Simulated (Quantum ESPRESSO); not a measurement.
Computed results, one entry a study.

```cif
data_cdi2
_symmetry_space_group_name_H-M 'P-3m1'
_symmetry_Int_Tables_number 164
_cell_length_a 4.2440
_cell_length_b 4.2440
_cell_length_c 6.8590
_cell_angle_alpha 90.000
_cell_angle_beta 90.000
_cell_angle_gamma 120.000
_cell_volume 106.99
loop_
_atom_site_label
_atom_site_type_symbol
_atom_site_symmetry_multiplicity
_atom_site_Wyckoff_symbol
_atom_site_fract_x
_atom_site_fract_y
_atom_site_fract_z
_atom_site_occupancy
I1 I 2 d 0.66667 0.33333 0.75080 1
Cd1 Cd 1 a 0.00000 0.00000 0.00000 1
_calc_subject 'CdI2: optical spectrum from first principles'
_calc_method 'DFT, PBE, plane waves with norm-conserving potentials (PseudoDojo), scalar-relativistic, independent-particle optical response without local fields and without the non-local commutator (and 2 further levels or steps)'
_calc_program 'Quantum ESPRESSO 7.5'
_calc_settings_of_one_run 'response mesh 9×9×5, line width 0.2 eV, cutoff 90 Ry'
_calc_cost '4 runs, 17 min in all on 4 MPI ranks of Arm Neoverse V2, shared host (the runs of this entry)'
_calc_notes 'Excitons and phonon-assisted transitions are missing, and so are local fields; PBE gaps are as a rule too small, which pulls the onset down and ε∞ up. Spin-orbit coupling is left out although heavy atoms are present. epsilon.x leaves out the commutator of the non-local potential, so its intensities are off, as a rule too high.'
_calc_electronic_dielectric_constant_eps_infinity_mean_over_x_y_and_z_by_symmetry_where_fewer_were_run_independent_particles '5.32'
_calc_main_peak_of_im_epsilon_first_axis '5.83 eV'
_calc_centre_of_weight_of_the_strongest_loss_peak_in_the_window_first_axis '16.1 eV'
```

[Machine, clock, banner and «Message from routine» lines are left out of the logs.]

[Logs are printed without paths, hosts, clocks, repeated set-up lines and the standing remarks that a program may print on its own settings, such as how far it seeks lower states.]

[Hosts, paths, dates, database ids (printed as entryN), source tags and the programs' standing remarks are cut or masked in the printed files.]
